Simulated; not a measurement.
## The energy per atom of CaGeO3 (P-1)

A reference phase for chemical potentials: CaGeO3 (P-1).

Method: plane-wave PAW DFT, PBEsol; relaxation of a reference phase for chemical potentials; PAW set soft_1.

### 1. Starting point

The cell holds 30 atoms: 6 Ca, 6 Ge and 18 O. Cell: a = 7.315 Å, b = 7.557 Å, c = 8.147 Å, α = 103.5°, β = 94.7°, γ = 90.1°.

### 2. Reference phase

Cell and atoms are relaxed together, until forces and stress fall under their thresholds.

Contents of pbesol/input.yaml:

```yaml
crystal:
  lattice:
    - [7.3146164, 0.0, 0.0]
    - [-0.0144546, 7.5574355, 0.0]
    - [-0.6717805, -1.9007752, 7.8940733]
  atoms:
    - { symbol: Ca, position: [0.96943924, 0.24666172, 0.98744963] }
    - { symbol: Ca, position: [0.03056076, 0.75333828, 0.01255037] }
    - { symbol: Ca, position: [0.26152946, 0.92681514, 0.70903131] }
    - { symbol: Ca, position: [0.73847054, 0.07318486, 0.29096869] }
    - { symbol: Ca, position: [0.25868734, 0.42690188, 0.70788688] }
    - { symbol: Ca, position: [0.74131266, 0.57309812, 0.29211312] }
    - { symbol: Ge, position: [0.22248395, 0.05587095, 0.32203028] }
    - { symbol: Ge, position: [0.77751605, 0.94412905, 0.67796972] }
    - { symbol: Ge, position: [0.22491163, 0.60666371, 0.31899672] }
    - { symbol: Ge, position: [0.77508837, 0.39333629, 0.68100328] }
    - { symbol: Ge, position: [0.44659812, 0.2743824, 0.09473786] }
    - { symbol: Ge, position: [0.55340188, 0.7256176, 0.90526214] }
    - { symbol: O, position: [0.7404256, 0.18014437, 0.72898504] }
    - { symbol: O, position: [0.2595744, 0.81985563, 0.27101496] }
    - { symbol: O, position: [0.77047835, 0.37233783, 0.46719713] }
    - { symbol: O, position: [0.22952165, 0.62766217, 0.53280287] }
    - { symbol: O, position: [0.77408361, 0.86255282, 0.46217692] }
    - { symbol: O, position: [0.22591639, 0.13744718, 0.53782308] }
    - { symbol: O, position: [0.58112778, 0.87098634, 0.76221849] }
    - { symbol: O, position: [0.41887222, 0.12901366, 0.23778151] }
    - { symbol: O, position: [0.97375047, 0.92669859, 0.8083358] }
    - { symbol: O, position: [0.02624953, 0.07330141, 0.1916642] }
    - { symbol: O, position: [0.57904986, 0.50334377, 0.7723666] }
    - { symbol: O, position: [0.42095014, 0.49665623, 0.2276334] }
    - { symbol: O, position: [0.68343309, 0.27164353, 0.09602162] }
    - { symbol: O, position: [0.31656691, 0.72835647, 0.90397838] }
    - { symbol: O, position: [0.28899116, 0.22660581, 0.91933431] }
    - { symbol: O, position: [0.71100884, 0.77339419, 0.08066569] }
    - { symbol: O, position: [0.02798502, 0.52422824, 0.18828587] }
    - { symbol: O, position: [0.97201498, 0.47577176, 0.81171413] }
basis:
  ecutwfc: 420
  xc_grid: 2
hamiltonian:
  xc: pbesol
  pseudopotentials: { kind: paw, paw: { folder: soft_1 }, xc_functional: pbe }
kpoints:
  mp_grid: { grid: [4, 4, 4] }
scf:
  occupations: { method: fermi_dirac, width: 0.01 }
  max_iter: 150
output:
  forces: true
  stress: true
relax:
  f_tol: 0.01
  max_steps: 60
  cell: {}
checkpoint:
  write: "../pbesol.run"
  compress: false
  write_wavefunctions: false
  write_every: 100000
```

Started as:

```console
$ dft run input.yaml --threads 4 --pin off --max-ram 7536MiB --backend cpu --events-out ev --progress --plain --runs-dir out
```

Numbers of over 12 decimals in the logs are rounded to 6 here.

Log:

```text
[... repeated set-up lines and file paths are left out, and long positions are rounded to six places ...]
Engine: dft, aarch64-unknown-linux-gnu
Pseudopotentials: kind: paw
Pseudopotential: Ca, paw, valence charge 10, recommended cutoff 420 eV (normal), soft_1/Ca.paw
Pseudopotential: Ge, paw, valence charge 14, recommended cutoff 420 eV (normal), soft_1/Ge.paw
Pseudopotential: O, paw, valence charge 6, recommended cutoff 420 eV (normal), soft_1/O.paw
Functional definition: PBEsol
  exchange = pbesol_x
  correlation = pbesol_c
Crystal: 30 atoms, lattice volume = 436.382 Å³
Basis set: ecut = 420 eV, 8529 PW (Γ), exchange–correlation on 100×108×120 points (8 copies of the dense FFT grid, shifted against one another)
Bands: 156, of which v1, the nominal top of the filled ones, is band 126 counted from 1 (125 counted from 0)
Symmetry: 2 space group operations
Space group: P-1 (ITA 2), of the structure as read, at distance tolerance 7.6e-5 Å
k-points: 36 of 64
Non-local potential: Ca, projectors of the file, l = 0: 3, l = 1: 2, l = 2: 2
Non-local potential: Ge, projectors of the file, l = 0: 2, l = 1: 2, l = 2: 3, l = 3: 1
Non-local potential: O, projectors of the file, l = 0: 2, l = 1: 2, l = 2: 1
PAW form: soft (Blöchl's): semilocal exchange-correlation on the pseudo side does not see the compensation charge
PAW frozen core: Ca, regenerated for the run's functional, and the local potential with it (the file was generated under x = pbe(κ = 0.804, μ = 0.219515), c = pbe(β = 0.066725))
PAW frozen core: Ge, regenerated for the run's functional, and the local potential with it (the file was generated under x = pbe(κ = 0.804, μ = 0.219515), c = pbe(β = 0.066725))
PAW frozen core: O, regenerated for the run's functional, and the local potential with it (the file was generated under x = pbe(κ = 0.804, μ = 0.219515), c = pbe(β = 0.066725))
PAW one-centre angular grid: Ca, 110 points (default); XC on 64 Gauss nodes
PAW one-centre angular grid: Ge, 590 points (default); XC on 64 Gauss nodes
PAW one-centre angular grid: O, 110 points (default); XC on 64 Gauss nodes
Initial density: superposition of atomic densities (chi_scale 0.1, normalization cell, long waves kept (reshape's long-wave potential 0.20 eV rms))
Initial wavefunctions: pseudopotential atomic-orbital guess
Functional: x = pbesol(κ = 0.804, μ = 0.123457), c = pbesol(β = 0.046)
SCF iter   1: F=—  HF=-46418.510149 eV  |F-HF|=—  |Δ(HF+E_count)|=         —  Δρ=7.78e-2  dr2=4.27e1  ethr=3.10e-3  ⟨swp⟩=8.2  Hψ=26503  notcnv=0  defer=316
preconditioner: auto → Resta (q_TF=auto, 2.490 Å⁻¹)  ε∞=3.5  [insulator: Δε(μ)=3.136 eV  Ē_g=17.581 eV  σ=0.010 eV  W_gap=1.00  n_scr=110 (ndim 8)  ℏωp=27.5 eV  f_vac=0.013  D(μ)=0.00/eV (n_scr^D=0)  ε∞_Penn≈3.5]
SCF iter   2: F=—  HF=-46406.859151 eV  |F-HF|=—  |Δ(HF+E_count)|=    1.17e1  Δρ=3.85e-2  dr2=9.29e0  ethr=3.10e-3  ⟨swp⟩=4.0  Hψ=11578  notcnv=0  defer=866
SCF iter   3: F=—  HF=-46404.218568 eV  |F-HF|=—  |Δ(HF+E_count)|=    2.64e0  Δρ=1.72e-2  dr2=1.27e0  ethr=3.10e-3  ⟨swp⟩=3.7  Hψ=9031  notcnv=0  defer=881
SCF iter   4: F=—  HF=-46403.998883 eV  |F-HF|=—  |Δ(HF+E_count)|=   2.20e-1  Δρ=6.50e-3  dr2=1.95e-1  ethr=5.05e-4  ⟨swp⟩=4.2  Hψ=7821  notcnv=0  defer=881
SCF iter   5: F=—  HF=-46404.006414 eV  |F-HF|=—  |Δ(HF+E_count)|=   7.53e-3  Δρ=2.43e-3  dr2=2.81e-2  ethr=7.73e-5  ⟨swp⟩=3.7  Hψ=8808  notcnv=0  defer=875
SCF iter   6: F=—  HF=-46404.012713 eV  |F-HF|=—  |Δ(HF+E_count)|=   6.30e-3  Δρ=1.36e-3  dr2=6.55e-3  ethr=1.11e-5  ⟨swp⟩=3.2  Hψ=7589  notcnv=0  defer=875
SCF iter   7: F=—  HF=-46404.015075 eV  |F-HF|=—  |Δ(HF+E_count)|=   2.36e-3  Δρ=2.79e-4  dr2=3.79e-4  ethr=2.60e-6  ⟨swp⟩=3.1  Hψ=7276  notcnv=0  defer=875
SCF iter   8: F=—  HF=-46404.015765 eV  |F-HF|=—  |Δ(HF+E_count)|=   6.89e-4  Δρ=1.43e-4  dr2=8.26e-5  ethr=1.50e-7  ⟨swp⟩=2.0  Hψ=9265  notcnv=0  defer=875
SCF iter   9: F=—  HF=-46404.015266 eV  |F-HF|=—  |Δ(HF+E_count)|=   4.99e-4  Δρ=4.79e-5  dr2=9.92e-6  ethr=3.28e-8  ⟨swp⟩=2.0  Hψ=9403  notcnv=0  defer=875
SCF iter  10: F=—  HF=-46404.015278 eV  |F-HF|=—  |Δ(HF+E_count)|=   1.15e-5  Δρ=3.28e-5  dr2=4.21e-6  ethr=3.94e-9  ⟨swp⟩=2.0  Hψ=7117  notcnv=0  defer=875
SCF iter  11: F=—  HF=-46404.015278 eV  |F-HF|=—  |Δ(HF+E_count)|=   4.91e-7  Δρ=1.05e-5  dr2=5.49e-7  ethr=1.67e-9  ⟨swp⟩=2.0  Hψ=9061  notcnv=0  defer=875
SCF iter  12: F=-46404.015279 eV  HF=-46404.015279 eV  |F-HF|=4.06e-8  |Δ(HF+E_count)|=   5.96e-7  Δρ=3.65e-6  dr2=7.47e-8  ethr=3.97e-11  ⟨swp⟩=5.0  Hψ=16957  notcnv=0
SCF 1 converged in 12 iterations: F = -46404.015279 eV  dr2 = 7.47e-8
  greatest PAW one-centre occupation: 0.999 electrons in one spin orbital (limit 2), on the Ge atom at site 9 (counted from 0), in its partial waves of l = 2
relax step   1: F+E_penalty+E_count = -46404.01527873 eV  Δ(F+E_penalty+E_count) = +0.000e0 eV  max|allowed force component| = 2.764e-1 eV/Å  Δτ_max = 0.0000 Å  P = -0.155 GPa  Ω = 436.382 Å³  (12 SCF iters, dr2 threshold 1.00e-7 eV, accepted)
[... the SCF cycles and remarks between the steps are left out from here to the last step ...]
relax step   2: F+E_penalty+E_count = -46404.06226392 eV  Δ(F+E_penalty+E_count) = -4.699e-2 eV  max|allowed force component| = 9.905e-2 eV/Å  Δτ_max = 0.0250 Å  P = +0.619 GPa  Ω = 430.446 Å³  energy of the carried Pulay correction = +1.411e-2 eV  (6 SCF iters, dr2 threshold 3.00e-6 eV, accepted)
relax step   3: F+E_penalty+E_count = -46404.06735499 eV  Δ(F+E_penalty+E_count) = -5.091e-3 eV  max|allowed force component| = 7.594e-2 eV/Å  Δτ_max = 0.0109 Å  P = +0.172 GPa  Ω = 431.897 Å³  energy of the carried Pulay correction = +1.064e-2 eV  (6 SCF iters, dr2 threshold 2.07e-6 eV, accepted)
relax step   4: F+E_penalty+E_count = -46404.06514406 eV  Δ(F+E_penalty+E_count) = +2.211e-3 eV  max|allowed force component| = 1.535e-1 eV/Å  Δτ_max = 0.0369 Å  P = +0.169 GPa  Ω = 432.186 Å³  energy of the carried Pulay correction = +9.951e-3 eV  (7 SCF iters, dr2 threshold 3.60e-7 eV, rejected (line search))
relax step   5: F+E_penalty+E_count = -46404.06789820 eV  Δ(F+E_penalty+E_count) = -5.432e-4 eV  max|allowed force component| = 4.006e-2 eV/Å  Δτ_max = 0.0136 Å  P = -0.047 GPa  Ω = 432.665 Å³  energy of the carried Pulay correction = +8.810e-3 eV  (12 SCF iters, accepted)
relax step   6: F+E_penalty+E_count = -46404.06896264 eV  Δ(F+E_penalty+E_count) = -1.064e-3 eV  max|allowed force component| = 7.886e-3 eV/Å  Δτ_max = 0.0135 Å  P = -0.001 GPa  Ω = 432.577 Å³  energy of the carried Pulay correction = +9.020e-3 eV  (7 SCF iters, dr2 threshold 1.00e-7 eV, accepted)
relax step   7: F+E_penalty+E_count = -46404.06051890 eV  Δ(F+E_penalty+E_count) = +8.444e-3 eV  max|allowed force component| = 7.875e-3 eV/Å  Δτ_max = 0.0000 Å  P = -0.036 GPa  Ω = 432.577 Å³  stress off target by 6.17e-2 GPa  SCF on the basis re-selected at this cell (its energy is not comparable with the rows above)  (6 SCF iters)
relax step   8: F+E_penalty+E_count = -46404.06087349 eV  Δ(F+E_penalty+E_count) = -3.546e-4 eV  max|allowed force component| = 2.020e-3 eV/Å  Δτ_max = 0.0021 Å  P = -0.000 GPa  Ω = 432.453 Å³  energy of the carried Pulay correction = +2.848e-4 eV  (7 SCF iters, dr2 threshold 9.52e-9 eV, accepted)
iter 1 solved again at ethr=8.54e-8 eV; its pass at ethr=3.10e-3 eV (dr2=2.15e-4 eV) is discarded
SCF iter   1: F=—  HF=-46404.061157 eV  |F-HF|=—  |Δ(HF+E_count)|=         —  Δρ=2.70e-6  dr2=7.27e-9  ethr=8.54e-8  ⟨swp⟩=8.8  Hψ=42485  notcnv=0  defer=1
eigensolver tolerance schedule: the retry pair's looser diagonalisation over-reported the residual by 29569.68 of it (diagonalisation noise at 4.38 of the residual, at the tolerance the schedule requests for it); [...]
SCF iter   2: F=—  HF=-46404.060571 eV  |F-HF|=—  |Δ(HF+E_count)|=   5.86e-4  Δρ=1.35e-6  dr2=2.85e-9  ethr=2.89e-12  ⟨swp⟩=4.0  Hψ=15477  notcnv=0
SCF iter   3: F=—  HF=-46404.060571 eV  |F-HF|=—  |Δ(HF+E_count)|=   1.86e-9  Δρ=7.31e-7  dr2=7.00e-10  ethr=1.13e-12  ⟨swp⟩=2.0  Hψ=9581  notcnv=0
SCF iter   4: F=-46404.060571 eV  HF=-46404.060571 eV  |F-HF|=5.82e-11  |Δ(HF+E_count)|=   1.32e-9  Δρ=2.31e-7  dr2=2.01e-10  ethr=1.00e-12  ⟨swp⟩=4.0  Hψ=16776  notcnv=0
SCF 9 converged in 4 iterations: F = -46404.060571 eV  dr2 = 2.01e-10
relax step   9: F+E_penalty+E_count = -46404.06057089 eV  Δ(F+E_penalty+E_count) = +3.026e-4 eV  max|allowed force component| = 2.012e-3 eV/Å  Δτ_max = 0.0000 Å  P = -0.001 GPa  Ω = 432.453 Å³  stress off target by 3.74e-3 GPa  SCF on the basis re-selected at this cell (its energy is not comparable with the rows above)  (4 SCF iters)
basis re-selected at this cell: Δ(F+E_penalty+E_count) = +3.026e-4 eV, ΔP = -0.000 GPa vs the last step (what re-selecting the basis moved, of the pressure what is left beyond the Pulay correction that the steps carried, after the strain that the cell walked [...]
SCF converged after 4 iterations
Free energy (F): -46404.060571 eV
Harris-Foulkes:  -46404.060571 eV  (|F-HF|=5.82e-11)
Internal energy: -46404.060571 eV  (E = F + TS)
E sigma→0 (E₀):  -46404.060571 eV
Fermi energy:    6.636278 eV
--- Per-component energies (eV) ---
  E_band       = -2090.049888
  E_kinetic    = 5119.074346
  E_local      = -26881.725379  (includes V_loc(G=0)·N_el)
  E_nonlocal   = 2859.708610
  E_hartree    = 11413.818735
  E_xc         = -2455.398075
  E_vxc        = -2969.346104  (∫ρ·V_xc dr)
  E_paw        = -19770.899699  (= ΣΔE_a)
  E_vpaw       = -3045.412534  (= ΣTr[D̂ρ^β])
  E_aug_tail   = 0.013974  (compensation charges beyond the density's cutoff)
  E_ewald      = -16695.508660
  E_core_change = 6.855576  (= ΣΔE_core)
  E_smearing   = -0.000000  (= −TS)
  E_closure    = 0.000000  (closes the sum)
  Σ components = -46404.060571   (vs F -46404.060571, Δ=0.00e0)
--- Forces (eV/Å), atoms counted from 1 ---
  atom   1  Ca    -0.00032668     0.00067427     0.00036078
  atom   2  Ca     0.00032668    -0.00067427    -0.00036078
  atom   3  Ca    -0.00022821    -0.00005562     0.00010971
  atom   4  Ca     0.00022821     0.00005562    -0.00010971
  atom   5  Ca    -0.00008911     0.00038557     0.00082439
  atom   6  Ca     0.00008911    -0.00038557    -0.00082439
  atom   7  Ge     0.00044404     0.00059116     0.00050679
  atom   8  Ge    -0.00044404    -0.00059116    -0.00050679
  atom   9  Ge     0.00127508    -0.00008286    -0.00201176
  atom  10  Ge    -0.00127508     0.00008286     0.00201176
  atom  11  Ge     0.00067005     0.00032864    -0.00028866
  atom  12  Ge    -0.00067005    -0.00032864     0.00028866
  atom  13  O     -0.00005847     0.00028967    -0.00009822
  atom  14  O      0.00005847    -0.00028967     0.00009822
  atom  15  O      0.00089632    -0.00011703    -0.00070241
  atom  16  O     -0.00089632     0.00011703     0.00070241
  atom  17  O     -0.00050546     0.00016044     0.00069949
  atom  18  O      0.00050546    -0.00016044    -0.00069949
  atom  19  O     -0.00025592    -0.00030097    -0.00075011
  atom  20  O      0.00025592     0.00030097     0.00075011
  atom  21  O      0.00052721    -0.00102831     0.00023435
  atom  22  O     -0.00052721     0.00102831    -0.00023435
  atom  23  O     -0.00019151     0.00084115    -0.00067300
  atom  24  O      0.00019151    -0.00084115     0.00067300
  atom  25  O     -0.00003515    -0.00006210     0.00082936
  atom  26  O      0.00003515     0.00006210    -0.00082936
  atom  27  O     -0.00009249    -0.00027980    -0.00013860
  atom  28  O      0.00009249     0.00027980     0.00013860
  atom  29  O     -0.00060420    -0.00039019     0.00057350
  atom  30  O      0.00060420     0.00039019    -0.00057350
  max |Σ_I F_I| component: 0.00e0 eV/Å
--- Stress (GPa, compression-positive) ---
        0.000040      -0.000203      -0.000595
       -0.000203       0.000992       0.000064
       -0.000595       0.000064      -0.003645
  P = ⅓ Tr σ = -0.0009 GPa (-0.009 kbar)
--- Relaxed structure (7 steps of the walk, 6 accepted, 2 SCFs on fresh bases) ---
  F+E_penalty+E_count = -46404.06057089 eV   max|allowed force component| = 2.012e-3 eV/Å   (the final SCF, on the basis selected at the relaxed cell)
  cell:  # Å, volume = 432.4534 Å³
    - [7.293162, -0.00204453, -0.00354817]
    - [-0.016525, 7.533830, -0.00120832]
    - [-0.673108, -1.895919, 7.871234]
  atoms:
    - { symbol: Ca, position: [0.969103, 0.246375, 0.987366] }
    - { symbol: Ca, position: [0.030897, 0.753625, 0.012634] }
    - { symbol: Ca, position: [0.261106, 0.925974, 0.709543] }
    - { symbol: Ca, position: [0.738894, 0.074026, 0.290457] }
    - { symbol: Ca, position: [0.257962, 0.427572, 0.707674] }
    - { symbol: Ca, position: [0.742038, 0.572428, 0.292326] }
    - { symbol: Ge, position: [0.220790, 0.056579, 0.323042] }
    - { symbol: Ge, position: [0.779210, 0.943421, 0.676958] }
    - { symbol: Ge, position: [0.223766, 0.606203, 0.318885] }
    - { symbol: Ge, position: [0.776234, 0.393797, 0.681115] }
    - { symbol: Ge, position: [0.446219, 0.274092, 0.094442] }
    - { symbol: Ge, position: [0.553781, 0.725908, 0.905558] }
    - { symbol: O, position: [0.742425, 0.181038, 0.733513] }
    - { symbol: O, position: [0.257575, 0.818962, 0.266487] }
    - { symbol: O, position: [0.771217, 0.371705, 0.466046] }
    - { symbol: O, position: [0.228783, 0.628295, 0.533954] }
    - { symbol: O, position: [0.775459, 0.862834, 0.459798] }
    - { symbol: O, position: [0.224541, 0.137166, 0.540202] }
    - { symbol: O, position: [0.579674, 0.870721, 0.759804] }
    - { symbol: O, position: [0.420326, 0.129279, 0.240196] }
    - { symbol: O, position: [0.975867, 0.925418, 0.809024] }
    - { symbol: O, position: [0.024133, 0.074582, 0.190976] }
    - { symbol: O, position: [0.577136, 0.501218, 0.772489] }
    - { symbol: O, position: [0.422864, 0.498782, 0.227511] }
    - { symbol: O, position: [0.684764, 0.271537, 0.097437] }
    - { symbol: O, position: [0.315236, 0.728463, 0.902563] }
    - { symbol: O, position: [0.287117, 0.225672, 0.918585] }
    - { symbol: O, position: [0.712883, 0.774328, 0.081415] }
    - { symbol: O, position: [0.025825, 0.522501, 0.187185] }
    - { symbol: O, position: [0.974175, 0.477499, 0.812815] }
```

The job ended after 7.1 min (4 threads of Arm Neoverse V1, shared host; peak memory 2.7 GiB; 28 min of CPU time).

Step by step:

```tsv
step	energy less that of the first step (eV)	largest force component (eV/Å)	pressure (GPa)	volume (Å³)
1	0.0000	0.2764	-0.16	436.38
2	-0.0470	0.0991	0.62	430.45
3	-0.0521	0.0759	0.17	431.90
4	-0.0499	0.1535	0.17	432.19
5	-0.0526	0.0401	-0.05	432.66
6	-0.0537	0.0079	0.00	432.58
7	-0.0452	0.0079	-0.04	432.58
8	-0.0456	0.0020	0.00	432.45
9*	-0.0453	0.0020	0.00	432.45
```

Relaxation steps marked * repeat the geometry before them on a plane-wave basis chosen anew for their cell, so energy and pressure can jump there. The log counts 2 steps on a newly chosen plane-wave basis, not all of them marked here; energy and pressure can jump at such steps. Relaxation step 4 was tried and not accepted.

Forces are held to the 2 operations that the run works with; a distortion that breaks them can't arise in this run.

```tsv
cell as run	before	after	change
a (Å)	7.315	7.293	-0.3 %
b (Å)	7.557	7.534	-0.3 %
c (Å)	8.147	8.124	-0.3 %
α (°)	103.48	103.49	+0.0 %
β (°)	94.73	94.78	+0.0 %
γ (°)	90.11	90.14	+0.0 %
volume (Å³/atom)	14.55	14.42	-0.9 %
```

The atoms that moved most (Å, as changes of fractional coordinates times the final cell):

```tsv
atom	dx	dy	dz	length
O14	-0.012	0.002	-0.036	0.037
O13	0.012	-0.002	0.036	0.037
O18	-0.012	-0.007	0.019	0.023
O17	0.012	0.007	-0.019	0.023
O24	0.014	0.016	-0.001	0.021
O23	-0.014	-0.016	0.001	0.021
O19	-0.009	0.003	-0.019	0.021
O20	0.009	-0.003	0.019	0.021
```

The relaxed structure:

```xyz
30
Lattice="7.2932 -0.0020 -0.0035 -0.0165 7.5338 -0.0012 -0.6731 -1.8959 7.8712" Properties=species:S:1:pos:R:3 pbc="T T T"
Ca    6.3991   -0.0178    7.7681
Ca    0.2044    5.6537    0.0984
Ca    1.4114    5.6304    5.5829
Ca    5.1921    0.0055    2.2835
Ca    1.3980    1.8790    5.5688
Ca    5.2056    3.7568    2.2976
Ge    1.3919   -0.1867    2.5419
Ge    5.2116    5.8225    5.3246
Ge    1.4073    3.9620    2.5085
Ge    5.1962    1.6739    5.3580
Ge    3.1862    1.8850    0.7415
Ge    3.4173    3.7509    7.1250
O     4.9179   -0.0283    5.7708
O     1.6856    5.6642    2.0957
O     5.3048    1.9152    3.6652
O     1.2988    3.7207    4.2013
O     5.3318    5.6271    3.6154
O     1.2717    0.0087    4.2511
O     3.7018    5.1182    5.9775
O     2.9017    0.5177    1.8890
O     6.5573    5.4361    6.3634
O     0.0462    0.1998    1.5030
O     3.6809    2.3103    6.0778
O     2.9226    3.3255    1.7887
O     4.9240    1.8596    0.7642
O     1.6795    3.7763    7.1023
O     1.4720   -0.0420    7.2291
O     5.1316    5.6778    0.6374
O     0.0537    3.5815    1.4727
O     6.5498    2.0544    6.3938
```

Numbers from this step:

```
energy per atom on the program's zero : -1546.8020 eV
```

The relaxation ends with a largest force component of 0.0020 eV/Å and a pressure of 0.00 GPa.

### 3. What came out

```json
{
  "formation energy from Ca (fcc), Ge (diamond) and O (O2 molecule)": "-2.380 eV/atom",
  "volume per atom, start and end": "14.55 and 14.42 Å³",
  "cell vectors at the end, lengths": "7.293, 7.534, 8.124 Å"
}
```

**Reading.** The cell shrank by 0.9 % in volume. First to last step the energy falls by 0.045 eV, across changes of basis; the largest move, 0.037 Å, is that of O14 and 1 other atom alike. The energy per atom is on the program's own zero and has a meaning only in differences between runs alike.

[Logs are printed without paths, hosts, clocks, repeated set-up lines and the standing remarks that a program may print on its own settings, such as how far it seeks lower states.]

[Elemental Th, Pa, Ac and Ra were run at their measured lattice, without relaxation.]

[Hosts, paths, dates, database ids (printed as entryN), source tags and the programs' standing remarks are cut or masked in the printed files.]
